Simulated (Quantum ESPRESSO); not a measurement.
# Energy-loss spectra of GaP at finite momentum, part 2 of 2

What would EELS show for GaP at finite q?

Quantum ESPRESSO 7.5; DFT, PBE, plane waves with norm-conserving potentials (PseudoDojo), scalar-relativistic, Liouville-Lanczos linear response at finite momentum transfer.

So far, gap on the k-mesh (eV): step 2 (ground state) 1.59.

**4. Loss function, TDDFT (continued)**

|q| = 0.30 Å⁻¹. The momentum lies along (1.00, 0.00, 0.00); sum at mesh points, not converged in k. Loss function −Im 1/ε(q,E), q = 0.30 Å⁻¹ against energy loss; read off at these points:

| energy loss (eV) | loss function −Im 1/ε(q,E), q = 0.30 Å⁻¹ |
| --- | --- |
| 0.0 | 0 |
| 1.0 | 0.00209 |
| 2.0 | 0.00434 |
| 3.0 | 0.00695 |
| 4.0 | 0.0103 |
| 5.0 | 0.0149 |
| 6.0 | 0.0231 |
| 7.0 | 0.0504 |
| 8.0 | 0.167 |
| 9.0 | 0.258 |
| 10.0 | 0.346 |
| 11.0 | 0.455 |
| 12.0 | 0.606 |
| 13.0 | 0.837 |
| 14.0 | 1.20 |
| 15.0 | 1.77 |
| 16.0 | 2.48 |
| 16.9 | 2.82 |
| 17.0 | 2.81 |
| 18.0 | 2.35 |
| 19.0 | 1.64 |
| 20.0 | 1.12 |
| 21.0 | 0.798 |
| 22.0 | 0.599 |
| 23.0 | 0.473 |
| 24.0 | 0.390 |
| 25.0 | 0.333 |
| 26.0 | 0.290 |
| 27.0 | 0.257 |
| 28.0 | 0.228 |
| 29.0 | 0.204 |
| 30.0 | 0.183 |
| 31.0 | 0.165 |
| 32.0 | 0.151 |
| 33.0 | 0.139 |
| 34.0 | 0.131 |
| 35.0 | 0.124 |
| 36.0 | 0.120 |
| 37.0 | 0.117 |
| 38.0 | 0.115 |
| 39.0 | 0.113 |
| 40.0 | 0.112 |

The loss function −Im 1/ε(q,E), q = 0.30 Å⁻¹ has its highest peak at 16.9 eV.

**5. Loss function, RPA**

The inverse dielectric function at finite momentum is what electrons and inelastic X-rays measure.

The input, eels.in:

```
&lr_input
  prefix = 'x'
  outdir = './tmp'
  restart = .false.
/
&lr_control
  calculator = 'lanczos'
  itermax = 300
  q1 = 0.18402
  q2 = 0.0
  q3 = 0.0
  approximation = 'RPA_with_CLFE'
  pseudo_hermitian = .true.
/
```

The input, spectrum.in:

```
&lr_input
  prefix = 'x'
  outdir = './tmp'
  eels = .true.
  itermax0 = 300
  itermax = 20000
  extrapolation = 'osc'
  epsil = 0.02205
  units = 1
  start = 0.0
  end = 40
  increment = 0.08
/
```

Launch:

```
> mpirun -n 4 turbo_eels.x -nk 4 -in eels.in
> turbo_spectrum.x -in spectrum.in
```

The program printed:

```text
[banner, memory and clock lines left out]

     IMPORTANT: XC functional enforced from input :
     Exchange-correlation= PBE
                           (   1   4   3   4   0   0   0)
     Any further DFT definition will be discarded

     G-vector sticks info

     I. Timrov, N. Vast, R. Gebauer, and S. Baroni,
     Electron energy loss and inelastic x-ray scattering cross sections
     from time-dependent density-functional perturbation theory
     Phys. Rev. B 88, 064301 (2013); ibid. 91, 139901 (2015).

     I. Timrov, N. Vast, R. Gebauer, and S. Baroni,
[...]
Lanczos iteration:    299
     alpha(00000299)=  0.000000
     beta (00000299)= 44.916921
     gamma(00000299)= 44.916921
     z1=       1  0.000000000000000E+00  0.000000000000000E+00

     Lanczos iteration:    300
     alpha(00000300)=  0.000000
     beta (00000300)= 45.518615
     gamma(00000300)= 45.518615
     z1=       1 -0.477444325481016E-02 -0.573498225905217E-13
     End of Lanczos iterations

     Finished linear response calculation...

                                        0.00s GPU  (     150 calls)
                                        0.00s GPU  (    4200 calls)

     US routines

     EELS routines
                                        0.00s GPU  (     150 calls)
```

Elapsed: 4.2 min, on 4 MPI ranks of Arm Neoverse V2, shared host; peak memory 0.23 GiB; 17 min of CPU time.

Read-outs, printed or worked out from the files:

```
f-sum rule violated by                                    : 59.55 %
centre of weight of the strongest loss peak in the window : 16.93 eV
```

|q| = 0.30 Å⁻¹. The momentum lies along (1.00, 0.00, 0.00); sum at mesh points, not converged in k. Loss function −Im 1/ε(q,E), q = 0.30 Å⁻¹ against energy loss; read off at these points:

| energy loss (eV) | loss function −Im 1/ε(q,E), q = 0.30 Å⁻¹ |
| --- | --- |
| 0.0 | 0 |
| 2.0 | 0.00429 |
| 4.0 | 0.0101 |
| 6.0 | 0.0229 |
| 8.0 | 0.169 |
| 10.0 | 0.356 |
| 12.0 | 0.616 |
| 14.0 | 1.19 |
| 16.0 | 2.34 |
| 17.0 | 2.62 |
| 18.0 | 2.25 |
| 20.0 | 1.14 |
| 22.0 | 0.627 |
| 24.0 | 0.415 |
| 26.0 | 0.311 |
| 28.0 | 0.244 |
| 30.0 | 0.193 |
| 32.0 | 0.157 |
| 34.0 | 0.133 |
| 36.0 | 0.120 |
| 38.0 | 0.114 |
| 40.0 | 0.110 |

The centre of weight of the strongest loss peak stays at 16.9 eV, at about the same cost.

**6. Outcome**

```yaml
centre_of_weight_of_the_strongest_loss_peak_in_the_window: 16.9 eV
centre_of_weight_of_the_strongest_loss_peak_in_the_window: 16.9 eV
```

**Reading.** The centre of weight of the loss peak changes by under 1 % in “loss function, RPA”. At q = 0.30 Å⁻¹ the loss function has distinct maxima near 16.9 eV. Heights and fine structure depend on the k-mesh and the broadening typed, and on the length of the Lanczos chain. The window ends at 40 eV, and stronger loss can lie above it. Excitons are missing, and the PBE gap shifts the onset of loss.

[Machine, clock, banner and «Message from routine» lines are left out of the logs.]

[Logs are printed without paths, hosts, clocks, repeated set-up lines and the standing remarks that a program may print on its own settings, such as how far it seeks lower states.]

[Hosts, paths, dates, database ids (printed as entryN), source tags and the programs' standing remarks are cut or masked in the printed files.]
